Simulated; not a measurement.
# Br_F (0) in a 80-atom cell of KMgF3 (Pm-3m)

Wanted: the geometry of Br_F at charge 0 in KMgF3 (Pm-3m), and the states that it brings. We take a cell of 80 host atoms with 1 F taken out and 1 Br put in.

Method: plane-wave PAW DFT, PBE; relaxation and single points of a defect supercell.

## Step 1: Set-up

The cell holds 80 atoms: 16 K, 16 Mg, 47 F and 1 Br. Its edges and angles: a = 11.466 Å, b = 11.466 Å, c = 11.466 Å, α = 60.0°, β = 60.0°, γ = 60.0°. It derives from KMgF3 (space group Pm-3m). Nearest the centre at fractional (0.375, 0.625, 0.375): Br26 at 0.00 Å, Mg73 at 2.03 Å, Mg24 at 2.03 Å, F40 at 2.87 Å, K31 at 2.87 Å, K22 at 2.87 Å, F18 at 2.87 Å, F67 at 2.87 Å.

As a file:

```xyz
80
Lattice="0.0000 8.1077 8.1077 8.1077 0.0000 8.1077 8.1077 8.1077 0.0000" Properties=species:S:1:pos:R:3 pbc="T T T"
K     2.0269    2.0269    2.0269
K     6.0808    6.0808    6.0808
Mg    0.0000    0.0000    0.0000
Mg    4.0539    4.0539    4.0539
F     4.0539    2.0269    4.0539
F     4.0539    6.0808    4.0539
F     4.0539    4.0539    2.0269
F     4.0539    4.0539    6.0808
F     6.0808    4.0539    4.0539
F     2.0269    4.0539    4.0539
K     6.0808    6.0808    2.0269
K    10.1346   10.1346    6.0808
Mg    4.0539    4.0539    0.0000
Mg    8.1077    8.1077    4.0539
F     8.1077    6.0808    4.0539
F     8.1077   10.1346    4.0539
F     8.1077    8.1077    2.0269
F     8.1077    8.1077    6.0808
F    10.1346    8.1077    4.0539
F     6.0808    8.1077    4.0539
K     6.0808    2.0269    6.0808
K    10.1346    6.0808   10.1346
Mg    4.0539    0.0000    4.0539
Mg    8.1077    4.0539    8.1077
F     8.1077    2.0269    8.1077
Br    8.1077    6.0808    8.1077
F     8.1077    4.0539    6.0808
F     8.1077    4.0539   10.1346
F    10.1346    4.0539    8.1077
F     6.0808    4.0539    8.1077
K    10.1346    6.0808    6.0808
K    14.1885   10.1346   10.1346
Mg    8.1077    4.0539    4.0539
Mg   12.1616    8.1077    8.1077
F    12.1616    6.0808    8.1077
F    12.1616   10.1346    8.1077
F    12.1616    8.1077    6.0808
F    12.1616    8.1077   10.1346
F    14.1885    8.1077    8.1077
F    10.1346    8.1077    8.1077
K     2.0269    6.0808    6.0808
K     6.0808   10.1346   10.1346
Mg    0.0000    4.0539    4.0539
Mg    4.0539    8.1077    8.1077
F     4.0539    6.0808    8.1077
F     4.0539   10.1346    8.1077
F     4.0539    8.1077    6.0808
F     4.0539    8.1077   10.1346
F     6.0808    8.1077    8.1077
F     2.0269    8.1077    8.1077
K     6.0808   10.1346    6.0808
K    10.1346   14.1885   10.1346
Mg    4.0539    8.1077    4.0539
Mg    8.1077   12.1616    8.1077
F     8.1077   10.1346    8.1077
F     8.1077   14.1885    8.1077
F     8.1077   12.1616    6.0808
F     8.1077   12.1616   10.1346
F    10.1346   12.1616    8.1077
F     6.0808   12.1616    8.1077
K     6.0808    6.0808   10.1346
K    10.1346   10.1346   14.1885
Mg    4.0539    4.0539    8.1077
Mg    8.1077    8.1077   12.1616
F     8.1077    6.0808   12.1616
F     8.1077   10.1346   12.1616
F     8.1077    8.1077   10.1346
F     8.1077    8.1077   14.1885
F    10.1346    8.1077   12.1616
F     6.0808    8.1077   12.1616
K    10.1346   10.1346   10.1346
K    14.1885   14.1885   14.1885
Mg    8.1077    8.1077    8.1077
Mg   12.1616   12.1616   12.1616
F    12.1616   10.1346   12.1616
F    12.1616   14.1885   12.1616
F    12.1616   12.1616   10.1346
F    12.1616   12.1616   14.1885
F    14.1885   12.1616   12.1616
F    10.1346   12.1616   12.1616
```

Screening for the image-charge correction: ε∞ = 2.07, ε0 = 7.24, computed on the host (DFPT, PBE).

The cell's shortest repeat is 11.5 Å.

## Step 2: Relaxing the atoms, PBE

Each atom starts 0.05 Å or so off its site in a random direction: a symmetric start keeps its symmetry, and would miss off-centre moves and Jahn–Teller distortions. Forces are taken at the zone centre alone.

File q0.relax/input.yaml:

```yaml
crystal:
  lattice:
    - [0.0, 4.05385588, 4.05385588]
    - [4.05385588, 0.0, 4.05385588]
    - [4.05385588, 4.05385588, 0.0]
  atoms:
    - { symbol: K, position: [0.25, 0.25, 0.25] }
    - { symbol: K, position: [0.75, 0.75, 0.75] }
    - { symbol: Mg, position: [0.0, 0.0, 0.0] }
    - { symbol: Mg, position: [0.5, 0.5, 0.5] }
    - { symbol: F, position: [0.25, 0.75, 0.25] }
    - { symbol: F, position: [0.75, 0.25, 0.75] }
    - { symbol: F, position: [0.25, 0.25, 0.75] }
    - { symbol: F, position: [0.75, 0.75, 0.25] }
    - { symbol: F, position: [0.25, 0.75, 0.75] }
    - { symbol: F, position: [0.75, 0.25, 0.25] }
  supercell: [2, 2, 2]
  defects: [{ substitution: { at: 25, symbol: Br } }]
basis:
  ecutwfc: 420
  xc_grid: 2
hamiltonian:
  xc: pbe
kpoints:
  mp_grid: { grid: [1, 1, 1] }
scf:
  occupations: { method: fixed }
  max_iter: 80
output:
  forces: true
  charged_corrections: { epsilon: 2.07, static_epsilon: 7.24 }
relax:
  f_tol: 0.02
  max_steps: 80
  random_displacement: { amplitude: 0.05, seed: 2244 }
checkpoint:
  write: "../q0.relax.run"
  compress: false
  write_wavefunctions: true
  write_every: 100000
```

Launch:

```sh
dft run input.yaml --threads 4 --pin off --max-ram 6594MiB --backend cpu --events-out ev --progress --plain --runs-dir out
```

Numbers of over 12 decimals in the logs are rounded to 6 here.

The log of the run:

```text
[... repeated set-up lines and file paths are left out, and long positions are rounded to six places ...]
Engine: dft, aarch64-unknown-linux-gnu
Pseudopotentials: kind: paw
Pseudopotential: K, paw, valence charge 9, recommended cutoff 420 eV (normal), K.paw
Pseudopotential: Mg, paw, valence charge 10, recommended cutoff 420 eV (normal), Mg.paw
Pseudopotential: F, paw, valence charge 7, recommended cutoff 420 eV (normal), F.paw
Pseudopotential: Br, paw, valence charge 7, recommended cutoff 420 eV (normal), Br.paw
Functional definition: PBE
  parameter kappa = 0.804
  parameter beta = 0.066725
  exchange = pbe_x(kappa = kappa, mu = beta*pi^2/3)
  correlation = pbe_c(beta = beta)
Crystal: 80 atoms, lattice volume = 1065.921 Å³
Basis set: ecut = 420 eV, 20827 PW (Γ), exchange–correlation on 160×160×160 points (8 copies of the dense FFT grid, shifted against one another)
Bands: 400, of which v1, the nominal top of the filled ones, is band 320 counted from 1 (319 counted from 0)
Symmetry: 1 space group operations
k-points: 1
Non-local potential: K, projectors of the file, l = 0: 3, l = 1: 2, l = 2: 2
Non-local potential: Mg, projectors of the file, l = 0: 3, l = 1: 2, l = 2: 1
Non-local potential: F, projectors of the file, l = 0: 2, l = 1: 2, l = 2: 1
Non-local potential: Br, projectors of the file, l = 0: 2, l = 1: 2, l = 2: 2
PAW form: soft (Blöchl's): semilocal exchange-correlation on the pseudo side does not see the compensation charge
PAW one-centre angular grid: K, 110 points (default); XC on 64 Gauss nodes
PAW one-centre angular grid: Mg, 110 points (default); XC on 64 Gauss nodes
PAW one-centre angular grid: F, 110 points (default); XC on 64 Gauss nodes
PAW one-centre angular grid: Br, 110 points (default); XC on 64 Gauss nodes
Initial density: superposition of atomic densities (neutral atoms: chi_scale 0, normalization atom), corrected by the library's trained network
Initial wavefunctions: pseudopotential atomic-orbital guess
Functional: x = pbe(κ = 0.804, μ = 0.219515), c = pbe(β = 0.066725)
SCF iter   1: F=—  HF=-96285.328192 eV  |F-HF|=—  |Δ(HF+E_count)|=         —  Δρ=6.89e-4  dr2=5.31e-3  ethr=1.77e-3  ⟨swp⟩=6.0  Hψ=1348  notcnv=0  defer=75
preconditioner: auto → Resta (q_TF=auto, 2.506 Å⁻¹)  ε∞=2.9  [insulator: Δε(μ)=6.240 eV  Ē_g=17.857 eV  n_scr=282 (ndim 8)  ℏωp=24.9 eV  f_vac=0.040  ε∞_Penn≈2.9]
SCF iter   2: F=—  HF=-96285.338441 eV  |F-HF|=—  |Δ(HF+E_count)|=   1.02e-2  Δρ=4.07e-4  dr2=1.83e-3  ethr=8.30e-7  ⟨swp⟩=3.0  Hψ=878  notcnv=0  defer=78
SCF iter   3: F=—  HF=-96285.340219 eV  |F-HF|=—  |Δ(HF+E_count)|=   1.78e-3  Δρ=2.76e-4  dr2=5.87e-4  ethr=2.85e-7  ⟨swp⟩=2.0  Hψ=626  notcnv=0  defer=78
SCF iter   4: F=—  HF=-96285.340128 eV  |F-HF|=—  |Δ(HF+E_count)|=   9.16e-5  Δρ=5.37e-5  dr2=3.34e-5  ethr=9.17e-8  ⟨swp⟩=2.0  Hψ=569  notcnv=0  defer=78
iter 5 did not close the SCF: its close was put off for the readings that it lacked (scf_convergence_deferred on its scf_iter line)
SCF iter   5: F=-96285.340127 eV  HF=-96285.340127 eV  |F-HF|=1.24e-7  |Δ(HF+E_count)|=   7.78e-7  Δρ=1.97e-5  dr2=4.69e-6  ethr=5.22e-9  ⟨swp⟩=2.0  Hψ=522  notcnv=0  defer=78
SCF iter   6: F=-96285.340127 eV  HF=-96285.340128 eV  |F-HF|=4.41e-7  |Δ(HF+E_count)|=   7.98e-7  Δρ=1.03e-5  dr2=6.53e-7  ethr=7.33e-10  ⟨swp⟩=2.0  Hψ=1300  notcnv=0
SCF 1 converged in 6 iterations: F = -96285.340127 eV  dr2 = 6.53e-7
  greatest PAW one-centre occupation: 1.000 electrons in one spin orbital (limit 2), on the Mg atom at site 23 (counted from 0), in its partial waves of l = 1
relax step   1: F+E_penalty+E_count = -96285.34012709 eV  Δ(F+E_penalty+E_count) = +0.000e0 eV  max|allowed force component| = 8.203e0 eV/Å  Δτ_max = 0.0000 Å  (6 SCF iters, dr2 threshold 1.00e-5 eV, accepted)
[... the SCF cycles and remarks between the steps are left out from here to the last step ...]
relax step   2: F+E_penalty+E_count = -96287.64814728 eV  Δ(F+E_penalty+E_count) = -2.308e0 eV  max|allowed force component| = 2.415e0 eV/Å  Δτ_max = 0.1967 Å  (6 SCF iters, dr2 threshold 1.00e-4 eV, accepted)
relax step   3: F+E_penalty+E_count = -96288.57209563 eV  Δ(F+E_penalty+E_count) = -9.239e-1 eV  max|allowed force component| = 2.108e-1 eV/Å  Δτ_max = 0.1986 Å  (6 SCF iters, dr2 threshold 1.00e-4 eV, accepted)
relax step   4: F+E_penalty+E_count = -96288.58688371 eV  Δ(F+E_penalty+E_count) = -1.479e-2 eV  max|allowed force component| = 2.568e-2 eV/Å  Δτ_max = 0.0358 Å  (6 SCF iters, dr2 threshold 2.78e-6 eV, accepted)
SCF iter   1: F=—  HF=-96288.583789 eV  |F-HF|=—  |Δ(HF+E_count)|=         —  Δρ=3.02e-4  dr2=6.55e-4  ethr=1.48e-6  ⟨swp⟩=5.0  Hψ=693  notcnv=0  defer=78
SCF iter   2: F=—  HF=-96288.583614 eV  |F-HF|=—  |Δ(HF+E_count)|=   1.75e-4  Δρ=1.38e-4  dr2=1.25e-4  ethr=1.02e-7  ⟨swp⟩=2.0  Hψ=475  notcnv=0  defer=76
SCF iter   3: F=—  HF=-96288.583562 eV  |F-HF|=—  |Δ(HF+E_count)|=   5.26e-5  Δρ=2.41e-5  dr2=3.92e-6  ethr=1.96e-8  ⟨swp⟩=3.0  Hψ=578  notcnv=0  defer=71
SCF iter   4: F=—  HF=-96288.587183 eV  |F-HF|=—  |Δ(HF+E_count)|=   3.62e-3  Δρ=1.17e-5  dr2=9.23e-7  ethr=6.12e-10  ⟨swp⟩=2.0  Hψ=649  notcnv=0  defer=71
SCF iter   5: F=—  HF=-96288.587183 eV  |F-HF|=—  |Δ(HF+E_count)|=   1.19e-7  Δρ=4.03e-6  dr2=1.30e-7  ethr=1.44e-10  ⟨swp⟩=2.0  Hψ=569  notcnv=0  defer=71
SCF iter   6: F=-96288.587183 eV  HF=-96288.587183 eV  |F-HF|=1.56e-9  |Δ(HF+E_count)|=   1.15e-8  Δρ=8.36e-7  dr2=8.71e-9  ethr=1.56e-11  ⟨swp⟩=4.0  Hψ=1177  notcnv=0
SCF 5 converged in 6 iterations: F = -96288.587183 eV  dr2 = 8.71e-9
relax step   5: F+E_penalty+E_count = -96288.58718254 eV  Δ(F+E_penalty+E_count) = -2.988e-4 eV  max|allowed force component| = 1.118e-3 eV/Å  Δτ_max = 0.0050 Å  (6 SCF iters, accepted)
NSCF: frozen V_eff on 1 k-points
the band table was solved once a step of the walk had ended and its energy, with any forces and stress, was formed, with the checks that follow a solve (1615 applications of the Hamiltonian). They found nothing against the state; [...]
SCF converged after 6 iterations
Free energy (F): -96288.587183 eV
Harris-Foulkes:  -96288.587183 eV  (|F-HF|=1.56e-9)
Internal energy: -96288.587183 eV  (E = F + TS)
E sigma→0 (E₀):  -96288.587183 eV
Fermi energy:    3.790523 eV
--- Per-component energies (eV) ---
  E_band       = -8191.112150
  E_kinetic    = 15218.978349
  E_local      = -60697.162738  (includes V_loc(G=0)·N_el)
  E_nonlocal   = 5242.435955
  E_hartree    = 22146.035825
  E_xc         = -6696.478576
  E_vxc        = -8218.347410  (∫ρ·V_xc dr)
  E_paw        = -28864.379253  (= ΣΔE_a)
  E_vpaw       = -4029.189909  (= ΣTr[D̂ρ^β])
  E_aug_tail   = 0.098627  (compensation charges beyond the density's cutoff)
  E_ewald      = -42638.115372
  E_smearing   = -0.000000  (= −TS)
  E_closure    = -0.000000  (closes the sum)
  Σ components = -96288.587183   (vs F -96288.587183, Δ=0.00e0)
--- Forces (eV/Å), atoms counted from 1 ---
  atom   1  K      0.00007297    -0.00025985     0.00001158
  atom   2  K     -0.00020187     0.00009202    -0.00010611
  [... 15 atoms left out ...]
  atom  18  F      0.00006859     0.00015044     0.00031019
  [... 3 atoms left out ...]
  atom  22  K      0.00030372    -0.00005475     0.00041731
  [... 1 atom left out ...]
  atom  24  Mg    -0.00000783     0.00047953    -0.00016915
  [... 1 atom left out ...]
  atom  26  Br     0.00047507    -0.00000354    -0.00084588
  [... 1 atom left out ...]
  atom  28  F     -0.00001914     0.00044018    -0.00043536
  [... 11 atoms left out ...]
  atom  40  F     -0.00046818    -0.00005354     0.00008805
  [... 8 atoms left out ...]
  atom  49  F      0.00033052    -0.00027542     0.00000913
  [... 11 atoms left out ...]
  atom  61  K     -0.00003053    -0.00004972     0.00010300
  [... 5 atoms left out ...]
  atom  67  F     -0.00012587    -0.00036595    -0.00047855
  [... 5 atoms left out ...]
  atom  73  Mg     0.00027624    -0.00041451    -0.00023626
  [... 7 atoms left out ...]
  max |Σ_I F_I| component: 2.96e-5 eV/Å
--- Band table (eV) ---
  k-point 0: bands = ["-68.5644", "-68.5644", "-68.5643", "-68.5642", [... 392 left out ...] "15.0958", "15.0958", "15.1064", "15.1352"]
--- Relaxed structure (5 steps of the walk, 5 accepted, 0 SCFs on fresh bases) ---
  F+E_penalty+E_count = -96288.58718254 eV   max|allowed force component| = 1.118e-3 eV/Å
  atoms:
    - { symbol: K, position: [0.121304, 0.130962, 0.121266] }
    - { symbol: K, position: [0.375058, 0.361018, 0.375088] }
    [... 15 atoms left out ...]
    - { symbol: F, position: [0.389781, 0.359713, 0.640037] }
    [... 3 atoms left out ...]
    - { symbol: K, position: [0.375063, 0.888430, 0.375096] }
    [... 1 atom left out ...]
    - { symbol: Mg, position: [0.227318, 0.772480, 0.227282] }
    [... 1 atom left out ...]
    - { symbol: Br, position: [0.375424, 0.624746, 0.374727] }
    [... 1 atom left out ...]
    - { symbol: F, position: [0.360217, 0.889928, 0.109836] }
    [... 11 atoms left out ...]
    - { symbol: F, position: [0.389796, 0.609999, 0.640075] }
    [... 8 atoms left out ...]
    - { symbol: F, position: [0.640291, 0.359515, 0.389900] }
    [... 11 atoms left out ...]
    - { symbol: K, position: [0.639005, 0.624694, 0.111151] }
    [... 5 atoms left out ...]
    - { symbol: F, position: [0.640311, 0.609835, 0.389930] }
    [... 5 atoms left out ...]
    - { symbol: Mg, position: [0.522878, 0.476927, 0.522826] }
    [... 7 atoms left out ...]
```

The job ended after 45 s (4 threads of Arm Neoverse V2, shared host; peak memory 1.6 GiB).

The steps of the relaxation:

```tsv
step	energy less that of the first step (eV)	largest force component (eV/Å)
1	0.0000	8.2029
2	-2.3080	2.4147
3	-3.2320	0.2108
4	-3.2468	0.0257
5	-3.2471	0.0011
```

The atoms that moved most (Å, from the sites as typed, ahead of the random displacement, the mean shift of all atoms taken out):

```tsv
atom	dx	dy	dz	length
Mg24	0.000	-0.369	0.000	0.369
Mg73	0.000	0.369	0.000	0.369
F28	0.000	-0.244	0.003	0.244
F67	0.000	0.244	0.003	0.244
F30	-0.003	-0.244	0.000	0.244
F49	-0.003	0.244	0.000	0.244
F29	0.003	-0.241	0.000	0.241
F40	0.003	0.241	0.000	0.241
```

The largest force component ends at 0.0011 eV/Å, within the tolerance of 0.02 eV/Å. The energy fell by 3.25 eV, counted from the randomly displaced start.

Neighbours of Br26 at the end:

```tsv
atom	distance (Å)
Mg24	2.396
Mg73	2.396
K61	3.022
K22	3.023
K2	3.024
K31	3.025
F67	3.044
F28	3.044
F49	3.044
F30	3.044
F40	3.045
F29	3.045
F18	3.045
F27	3.045
```

(Continued in part 2 of 2.)

[Logs are printed without paths, hosts, clocks, repeated set-up lines and the standing remarks that a program may print on its own settings, such as how far it seeks lower states.]

[Hosts, paths, dates, database ids (printed as entryN), source tags and the programs' standing remarks are cut or masked in the printed files.]

[A defect's name tells the site on which it was built; relaxed atoms can leave that site.]

[For some hosts the program warned that the k-mesh of the response run may be too coarse for force constants and the static dielectric constant; such warnings are not shown here.]
